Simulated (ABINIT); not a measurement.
**Beyond one shot: InP (F-43m)**

Wanted: G0W0 and self-consistent gaps of InP (F-43m), with the cost of the cycles.

Calculated with ABINIT 10.8.3; LDA and many-body steps on it, plane waves.

### Step 1. The starting structure

The structure is cubic, space group F-43m (No. 216). Conventional cell: a = 5.869 Å, b = 5.869 Å, c = 5.869 Å, α = 90.00°, β = 90.00°, γ = 90.00°. In has 4 P at 2.54 Å nearest. P has 4 In at 2.54 Å nearest. Farther neighbours are not listed.

The cell and positions come from the Crystallography Open Database and are kept as given unless a step says otherwise.

### Step 2. Empty states on the mesh, 4×4×4 mesh, 264 bands

This step: ABINIT 10.8.3; DFT, LDA, plane waves, norm-conserving pseudopotentials.

The sums over transitions need many empty states on a uniform mesh; this step solves for them.

run.abi reads:

```
acell 3*1.0 Angstrom
rprim 
  -0.000000000000 2.934350000000 2.934350000000
  2.934350000000 -0.000000000000 2.934350000000
  2.934350000000 2.934350000000 -0.000000000000
ntypat 2
znucl 49 15
natom 2
typat 1 2
xred 
  0.000000000000 0.000000000000 0.000000000000
  0.250000000000 0.250000000000 0.250000000000
pp_dirpath "pseudos"
pseudos "In.upf, P.upf"
ecut 33
ngkpt 4 4 4
nshiftk 1
shiftk 0 0 0
kptopt 1
chksymbreak 0
irdden 1
istwfk *1
nband 264
prtvol 0
optdriver 6
gwr_task "HDIAGO"
paral_kgb 0
occopt 1
indata_prefix "in"
outdata_prefix "out"
tmpdata_prefix "tmp"
```

The run is started by

```
OMP_NUM_THREADS=1 mpirun -n 4 abinit run.abi > log
```

The log of the run:

```text
.Version 10.8.3 of ABINIT. v10.8.2 released Aug 2026.

 Symmetries : space group F-4 3 m (#216); Bravais cF (face-center cubic)
[... echo of the input left out ...]
== DATASET  1 ==================================================================
-   mpi_nproc: 4, omp_nthreads: 1 (-1 if OMP is not activated)

--- !DatasetInfo
iteration_state: {dtset: 1, }
dimensions: {natom: 2, nkpt: 8, mband: 264, nsppol: 1, nspinor: 1, nspden: 1, mpw: 3119, }
cutoff_energies: {ecut:  33.0, pawecutdg:  -1.0, }
[...]
Direct band gap semiconductor
 Fundamental gap:     0.457 (eV)
   VBM:     4.737 (eV) at k: [ 0.0000E+00,  0.0000E+00,  0.0000E+00]
   CBM:     5.194 (eV) at k: [ 0.0000E+00,  0.0000E+00,  0.0000E+00]
 Direct gap:         0.457 (eV) at k: [ 0.0000E+00,  0.0000E+00,  0.0000E+00]

== END DATASET(S) ==============================================================
================================================================================

 -outvars: echo values of variables after computation  --------
           etotal      0.0000000000E+00
            nband         264
             nkpt           8
          spgroup         216
 [... the other variables as echoed above ...]

 Calculation completed.
```

It took 53 s on 4 MPI ranks of Arm Neoverse V1, shared host; peak memory 2.3 GiB.

This step gave:

| Quantity | Value |
| --- | --- |
| gap | 0.4573 eV |
| k of the valence top | 0, 0, 0 |
| k of the conduction bottom | 0, 0, 0 |
| least direct gap | 0.4573 eV |
| k points computed | 8 |
| lowest point of the top converged band, above the valence top | 149.7304 eV |

On this mesh the gap is 0.457 eV.

The density comes from a self-consistent run that is not shown.

### Step 3. Screening, 4×4×4 mesh, 256 bands, screening to 244.9 eV

The RPA dielectric matrix is built and inverted for each q.

This step: RPA screening on LDA, plane waves, norm-conserving pseudopotentials.

Changes to run.abi since step 2:

```diff
@@ -20,10 +20,11 @@
 chksymbreak 0
-irdden 1
 istwfk *1
-nband 264
-prtvol 0
-optdriver 6
-gwr_task "HDIAGO"
-paral_kgb 0
 occopt 1
+irdwfk 1
+optdriver 3
+nband 256
+ecuteps 9
+inclvkb 2
+awtr 1
+symchi 1
 indata_prefix "in"
```

The log of the run:

```text
.Version 10.8.3 of ABINIT. v10.8.2 released Aug 2026.

 Symmetries : space group F-4 3 m (#216); Bravais cF (face-center cubic)
[... echo of the input left out ...]
== DATASET  1 ==================================================================
-   mpi_nproc: 4, omp_nthreads: 1 (-1 if OMP is not activated)

--- !DatasetInfo
iteration_state: {dtset: 1, }
dimensions: {natom: 2, nkpt: 8, mband: 256, nsppol: 1, nspinor: 1, nspden: 1, mpw: 3119, }
cutoff_energies: {ecut:  33.0, pawecutdg:  -1.0, }
electrons: {nelect:   2.60000000E+01, charge:   0.00000000E+00, occopt:   1.00000000E+00, tsmear:   1.00000000E-02, }

 SCREENING: Calculation of the susceptibility and dielectric matrices

 Based on a program developped by R.W. Godby, V. Olevano, G. Onida, and L. Reining.
 Incorporated in ABINIT by V. Olevano, G.-M. Rignanese, and M. Torrent.
.Using double precision arithmetic ; gwpc =  8

[... cell and pseudopotentials left out ...]
--------------------------------------------------------------------------------

 ==== K-mesh for the wavefunctions ====
 Number of points in the irreducible wedge :     8
[... list of points left out ...]
 Together with 24 symmetry operations and time-reversal symmetry
 yields    64 points in the full Brillouin Zone.

 ==== Q-mesh for the screening function ====
 Number of points in the irreducible wedge :     8
[... list of points left out ...]
 Together with 24 symmetry operations and time-reversal symmetry
 yields    64 points in the full Brillouin Zone.

 setmesh: FFT mesh size selected  =    32x   32x   32
          total number of points  =        32768

 vcoul_init : cutoff-mode = AUXILIARY_FUNCTION
 q-points for optical limit:   1
     1)      0.000010    0.000020    0.000030

- screening: taking advantage of time-reversal symmetry
- Maximum band index for partially occupied states nbvw = 13
- Remaining bands to be divided among processors   nbcw = 243
- Number of bands treated by each node ~60

 Number of electrons calculated from density =   26.0000; Expected =   26.0000
 average of density, n =  0.076245
 r_s =    1.4630
 omega_plasma =   26.6355 [eV]

 calculating chi0 at frequencies [eV] :
  1    0.000000E+00    0.000000E+00
  2    0.000000E+00    2.663552E+01

--------------------------------------------------------------------------------
  q-point number  1        q = ( 0.000000, 0.000000, 0.000000) [r.l.u.]
--------------------------------------------------------------------------------
[... chi0 elements left out ...]
 For q-point:  0.000010 0.000020 0.000030
  dielectric constant = 125.3178
  dielectric constant without local fields = 133.1455

  Average fulfillment of the sum rule on Im[epsilon] for q-point    1 :     85.39  [%]
[... wings left out ...]
  q-point number  2        q = ( 0.250000, 0.000000, 0.000000) [r.l.u.]
--------------------------------------------------------------------------------
[... chi0 elements left out ...]
  Average fulfillment of the sum rule on Im[epsilon] for q-point    2 :     92.86  [%]

 [... 6 further q-points ...]
```

The job ended after 2.4 min (4 MPI ranks; peak memory 1.7 GiB; 9.5 min of CPU time).

This step gave:

```yaml
eps_infinity_with_local_fields_on_this_mesh_along_the_program_s_q_direction: 125.3
the_same_without_local_fields: 133.1
plasma_frequency: 26.64 eV
plane_waves_in_the_screening_matrix: 459
```

Local fields lower ε∞ by 6 %. The value itself is an artefact of the mesh, where one narrow direct gap carries too much weight.

### Step 4. G0W0

The self-energy is evaluated for the states that the input lists, and the levels follow from it, in one-shot runs by the linearised quasiparticle equation.

This step: G0W0 on LDA, plane waves, norm-conserving pseudopotentials.

Changes to run.abi since step 3:

```diff
@@ -23,8 +23,19 @@
 irdwfk 1
-optdriver 3
+optdriver 4
 nband 256
+gwcalctyp 0
+ecutsigx 33
+symsigma 1
+nkptgw 3
+kptgw 
+  0.0000000000 0.0000000000 0.0000000000
+  0.5000000000 0.0000000000 0.0000000000
+  0.5000000000 0.5000000000 0.0000000000
+bdgw 
+  11 17
+  12 16
+  12 15
 ecuteps 9
-inclvkb 2
-awtr 1
-symchi 1
+irdscr 1
+ppmodel 1
 indata_prefix "in"
```

The log of the run:

```text
.Version 10.8.3 of ABINIT. v10.8.2 released Aug 2026.

 Symmetries : space group F-4 3 m (#216); Bravais cF (face-center cubic)
[... echo of the input left out ...]
== DATASET  1 ==================================================================
-   mpi_nproc: 4, omp_nthreads: 1 (-1 if OMP is not activated)

--- !DatasetInfo
iteration_state: {dtset: 1, }
dimensions: {natom: 2, nkpt: 8, mband: 256, nsppol: 1, nspinor: 1, nspden: 1, mpw: 3119, }
cutoff_energies: {ecut:  33.0, pawecutdg:  -1.0, }
electrons: {nelect:   2.60000000E+01, charge:   0.00000000E+00, occopt:   1.00000000E+00, tsmear:   1.00000000E-02, }

 SIGMA: Calculation of the GW corrections

 Based on a program developped by R.W. Godby, V. Olevano, G. Onida, and L. Reining.
 Incorporated in ABINIT by V. Olevano, G.-M. Rignanese, and M. Torrent.
.Using double precision arithmetic ; gwpc =  8

[... cell and pseudopotentials left out ...]
--------------------------------------------------------------------------------

 ==== K-mesh for the wavefunctions ====
 Number of points in the irreducible wedge :     8
[... list of points left out ...]
 Together with 24 symmetry operations and time-reversal symmetry
 yields    64 points in the full Brillouin Zone.

 ==== Q-mesh for screening function ====
 Number of points in the irreducible wedge :     8
[... list of points left out ...]
 Together with 24 symmetry operations and time-reversal symmetry
 yields    64 points in the full Brillouin Zone.

 vcoul_init : cutoff-mode = AUXILIARY_FUNCTION
 q-points for optical limit:   1
     1)      0.000010    0.000020    0.000030
 setmesh: FFT mesh size selected  =    45x   45x   45
          total number of points  =        91125

 Number of electrons calculated from density =   26.0000; Expected =   26.0000
 average of density, n =  0.076245
 r_s =    1.4630
 omega_plasma =   26.6355 [eV]

 === KS Band Gaps ===
  >>>> For spin  1
   Minimum direct gap =   0.4573 [eV], located at k-point      :   0.0000  0.0000  0.0000
   Fundamental gap    =   0.4573 [eV], Top of valence bands at :   0.0000  0.0000  0.0000
                                       Bottom of conduction at :   0.0000  0.0000  0.0000
 SIGMA fundamental parameters:
 PLASMON POLE MODEL  1
 number of plane-waves for SigmaX                 3119
 number of plane-waves for SigmaC and W            459
 number of plane-waves for wavefunctions          3119
 number of bands                                   256
 number of independent spin polarizations            1
 number of spinorial components                      1
 number of k-points in IBZ                           8
 number of q-points in IBZ                           8
 number of symmetry operations                      24
 number of k-points in BZ                           64
 number of q-points in BZ                           64
 number of frequencies for dSigma/dE                 9
 frequency step for dSigma/dE [eV]                0.25
 number of omega for Sigma on real axis              0
 max omega for Sigma on real axis  [eV]           0.00
 zcut for avoiding poles [eV]                     0.10

 EPSILON^-1 parameters (SCR file):
 dimension of the eps^-1 matrix on file            459
 dimension of the eps^-1 matrix used               459
 number of plane-waves for wavefunctions          3119
 number of bands                                   256
 number of q-points in IBZ                           8
 number of frequencies                               2
 number of real frequencies                          1
 number of imag frequencies                          1

 matrix elements of self-energy operator (all in [eV])

 Perturbative Calculation

--- !SelfEnergy_ee
iteration_state: {dtset: 1, }
kpoint     : [   0.000,    0.000,    0.000, ]
spin       : 1
KS_gap     :    0.457
QP_gap     :    1.311
Delta_QP_KS:    0.854
data: !SigmaeeData |
     Band     E0 <VxcDFT>   SigX SigC(E0)      Z dSigC/dE  Sig(E)    E-E0       E
       11   4.737 -12.866 -14.742   0.955   0.774  -0.292 -13.579  -0.713   4.024
       12   4.737 -12.866 -14.742   0.955   0.774  -0.292 -13.579  -0.713   4.024
       13   4.737 -12.866 -14.742   0.955   0.774  -0.292 -13.579  -0.713   4.024
       14   5.194 -12.080  -7.881  -4.020   0.788  -0.269 -11.940   0.140   5.335
       15   8.694 -11.123  -6.361  -4.415   0.792  -0.263 -10.848   0.275   8.969
       16   8.694 -11.123  -6.361  -4.415   0.792  -0.263 -10.848   0.275   8.969
[...]
--- !SelfEnergy_ee
iteration_state: {dtset: 1, }
kpoint     : [   0.500,    0.000,    0.000, ]
spin       : 1
KS_gap     :    2.280
QP_gap     :    3.154
Delta_QP_KS:    0.874
data: !SigmaeeData |
     Band     E0 <VxcDFT>   SigX SigC(E0)      Z dSigC/dE  Sig(E)    E-E0       E
[...]
--- !SelfEnergy_ee
iteration_state: {dtset: 1, }
kpoint     : [   0.500,    0.500,    0.000, ]
spin       : 1
KS_gap     :    3.948
QP_gap     :    4.662
Delta_QP_KS:    0.713
data: !SigmaeeData |
     Band     E0 <VxcDFT>   SigX SigC(E0)      Z dSigC/dE  Sig(E)    E-E0       E
[...]
13   2.391 -11.496 -14.128   1.735   0.770  -0.299 -12.187  -0.691   1.700
       14   6.340  -9.580  -5.625  -3.928   0.806  -0.241  -9.558   0.022   6.362
       15   6.853 -10.943  -6.695  -4.079   0.796  -0.256 -10.808   0.134   6.987

== END DATASET(S) ==============================================================
================================================================================

 -outvars: echo values of variables after computation  --------
           etotal      0.0000000000E+00
            nband         256
             nkpt           8
          spgroup         216
 [... the other variables as echoed above ...]

 Calculation completed.
```

Wall time 1.9 min (4 MPI ranks); peak memory 1.9 GiB; 7.5 min of CPU time.

This step gave:

| Quantity | Value |
| --- | --- |
| G0W0 gap on the points computed | 1.311 eV |
| starting gap on the mesh | 0.4573 eV |
| k of the valence top | 0, 0, 0 |
| k of the conduction bottom | 0, 0, 0 |
| Z at the valence top | 0.774 |
| Z at the conduction bottom | 0.788 |
| least direct G0W0 gap on the computed points | 1.311 eV |

The gap on the mesh goes from 0.46 eV to 1.31 eV, a correction of +0.85 eV.

### Step 5. evGW0, cycle 1

This step: evGW0 on LDA, plane waves, norm-conserving pseudopotentials.

Changes to run.abi since step 4:

```diff
@@ -25,14 +25,24 @@
 nband 256
-gwcalctyp 0
+gwcalctyp 10
 ecutsigx 33
 symsigma 1
-nkptgw 3
+nkptgw 8
 kptgw 
   0.0000000000 0.0000000000 0.0000000000
+  0.2500000000 0.0000000000 0.0000000000
   0.5000000000 0.0000000000 0.0000000000
+  0.2500000000 0.2500000000 0.0000000000
+  0.5000000000 0.2500000000 0.0000000000
+  -0.2500000000 0.2500000000 0.0000000000
   0.5000000000 0.5000000000 0.0000000000
+  -0.2500000000 0.5000000000 0.2500000000
 bdgw 
-  11 17
-  12 16
-  12 15
+  11 23
+  11 23
+  11 23
+  11 23
+  11 23
+  11 23
+  11 23
+  11 23
 ecuteps 9
```

The log of the run:

```text
.Version 10.8.3 of ABINIT. v10.8.2 released Aug 2026.

 Symmetries : space group F-4 3 m (#216); Bravais cF (face-center cubic)
[... echo of the input left out ...]
== DATASET  1 ==================================================================
-   mpi_nproc: 4, omp_nthreads: 1 (-1 if OMP is not activated)

--- !DatasetInfo
iteration_state: {dtset: 1, }
dimensions: {natom: 2, nkpt: 8, mband: 256, nsppol: 1, nspinor: 1, nspden: 1, mpw: 3119, }
cutoff_energies: {ecut:  33.0, pawecutdg:  -1.0, }
electrons: {nelect:   2.60000000E+01, charge:   0.00000000E+00, occopt:   1.00000000E+00, tsmear:   1.00000000E-02, }

 SIGMA: Calculation of the GW corrections

 Based on a program developped by R.W. Godby, V. Olevano, G. Onida, and L. Reining.
 Incorporated in ABINIT by V. Olevano, G.-M. Rignanese, and M. Torrent.
.Using double precision arithmetic ; gwpc =  8

[... cell and pseudopotentials left out ...]
--------------------------------------------------------------------------------

 ==== K-mesh for the wavefunctions ====
 Number of points in the irreducible wedge :     8
[... list of points left out ...]
 Together with 24 symmetry operations and time-reversal symmetry
 yields    64 points in the full Brillouin Zone.

 ==== Q-mesh for screening function ====
 Number of points in the irreducible wedge :     8
[... list of points left out ...]
 Together with 24 symmetry operations and time-reversal symmetry
 yields    64 points in the full Brillouin Zone.

 vcoul_init : cutoff-mode = AUXILIARY_FUNCTION
 q-points for optical limit:   1
     1)      0.000010    0.000020    0.000030
 setmesh: FFT mesh size selected  =    45x   45x   45
          total number of points  =        91125

 Number of electrons calculated from density =   26.0000; Expected =   26.0000
[...]
spin       : 1
KS_gap     :    3.948
QP_gap     :    4.662
Delta_QP_KS:    0.713
data: !SigmaeeData |
     Band     E_DFT   <VxcDFT>   E(N-1)  <Hhartree>   SigX  SigC[E(N-1)]    Z     dSigC/dE  Sig[E(N)]  DeltaE  E(N)_pert E(N)_diago
[...]
--- !SelfEnergy_ee
iteration_state: {dtset: 1, }
kpoint     : [  -0.250,    0.500,    0.250, ]
spin       : 1
KS_gap     :    7.140
QP_gap     :    7.692
Delta_QP_KS:    0.552
data: !SigmaeeData |
     Band     E_DFT   <VxcDFT>   E(N-1)  <Hhartree>   SigX  SigC[E(N-1)]    Z     dSigC/dE  Sig[E(N)]  DeltaE  E(N)_pert E(N)_diago
[...]
22    19.104    -9.184    19.104    28.288    -2.762    -6.585     0.733    -0.365    -9.303    -0.119    18.985    18.942
       23    21.211   -11.369    21.211    32.580    -3.965    -7.687     0.710    -0.409   -11.569    -0.200    21.011    20.929

 New Fermi energy :        1.688275E-01 Ha ,    4.594031E+00 eV

 === QP Band Gaps ===
  >>>> For spin  1
   Minimum direct gap =   1.5566 [eV], located at k-point      :   0.0000  0.0000  0.0000
   Fundamental gap    =   1.5566 [eV], Top of valence bands at :   0.0000  0.0000  0.0000
                                       Bottom of conduction at :   0.0000  0.0000  0.0000

 writing QP data on file : out_QPS

 Convergence of QP corrections
 >>>>> For spin  1 <<<<<
.  kptgw no:  1; Maximum DeltaE = (   0.000   0.000) for band index:  1
.  kptgw no:  2; Maximum DeltaE = (   0.275  -0.000) for band index:  2
.  kptgw no:  3; Maximum DeltaE = (   0.241   0.002) for band index:  3
[...]
.  kptgw no:  7; Maximum DeltaE = (   0.025   0.000) for band index:  2
.  kptgw no:  8; Maximum DeltaE = (   0.134   0.000) for band index:  2

== END DATASET(S) ==============================================================
================================================================================

 -outvars: echo values of variables after computation  --------
           etotal      0.0000000000E+00
            nband         256
             nkpt           8
          spgroup         216
 [... the other variables as echoed above ...]

 Calculation completed.
```

Wall time 21 min (4 MPI ranks); peak memory 2.1 GiB; 84 min of CPU time.

Numbers from this step:

| Property | Result |
| --- | --- |
| quasiparticle gap on the mesh | 1.556 eV |
| gap of the density functional on the mesh | 0.4573 eV |
| k of the valence top | 0, 0, 0 |
| k of the conduction bottom | 0, 0, 0 |
| Z at the valence top | 0.774 |
| Z at the conduction bottom | 0.788 |
| least direct quasiparticle gap on the computed points | 1.556 eV |

Against G0W0 in ABINIT (4×4×4 mesh, 256 bands, screening to 244.9 eV, Godby-Needs plasmon pole), the gap moves by +0.245 eV. This first cycle still uses the starting levels; it takes the full correction, at all points of the mesh, and its linearised value is 1.311 eV.

### Step 6. evGW0, cycle 2

The corrected levels of the last cycle go back in.

Changes to run.abi since step 5:

```diff
@@ -50,2 +50,3 @@
 ppmodel 1
+irdqps 1
 indata_prefix "in"
```

The log of the run:

```text
.Version 10.8.3 of ABINIT. v10.8.2 released Aug 2026.

 Symmetries : space group F-4 3 m (#216); Bravais cF (face-center cubic)
[... echo of the input left out ...]
== DATASET  1 ==================================================================
-   mpi_nproc: 4, omp_nthreads: 1 (-1 if OMP is not activated)

--- !DatasetInfo
iteration_state: {dtset: 1, }
dimensions: {natom: 2, nkpt: 8, mband: 256, nsppol: 1, nspinor: 1, nspden: 1, mpw: 3119, }
cutoff_energies: {ecut:  33.0, pawecutdg:  -1.0, }
[...]
.  kptgw no:  3; Maximum DeltaE = (  -0.046   0.000) for band index:  2
[...]
.  kptgw no:  7; Maximum DeltaE = (   0.077   0.003) for band index: 13
.  kptgw no:  8; Maximum DeltaE = (   0.062  -0.000) for band index: 13

== END DATASET(S) ==============================================================
================================================================================

 -outvars: echo values of variables after computation  --------
           etotal      0.0000000000E+00
            nband         256
             nkpt           8
          spgroup         216
 [... the other variables as echoed above ...]

 Calculation completed.
```

It took 21 min on 4 MPI ranks; peak memory 2.1 GiB; 84 min of CPU time.

This step gave:

```
quasiparticle gap on the mesh                         : 1.392 eV
gap of the density functional on the mesh             : 0.4573 eV
k of the valence top                                  : 0, 0, 0
k of the conduction bottom                            : 0, 0, 0
least direct quasiparticle gap on the computed points : 1.392 eV
```

Against the cycle before, the gap moves by −0.164 eV.

[end of part 1 of 3]

[Paths, hosts, dates, memory and timing lines, banners, echoed tables and standing remarks are left out of the program output.]

[Logs are printed without paths, hosts, clocks, repeated set-up lines and the standing remarks that a program may print on its own settings, such as how far it seeks lower states.]

[Runs of the session that timed out or met a known fault of the program may be left out.]

[Hosts, paths, dates, database ids (printed as entryN), source tags and the programs' standing remarks are cut or masked in the printed files.]

[G0W0 gaps are taken among the corrected bands and points alone; a level outside them can change the order at an edge.]

[Where the unnamed code stands beside ABINIT at settings called matched, ABINIT's density can come from a denser mesh and the files from another edition; pairs whose starting gaps differed by over 0.03 eV were left out, so agreement reads better than it is.]
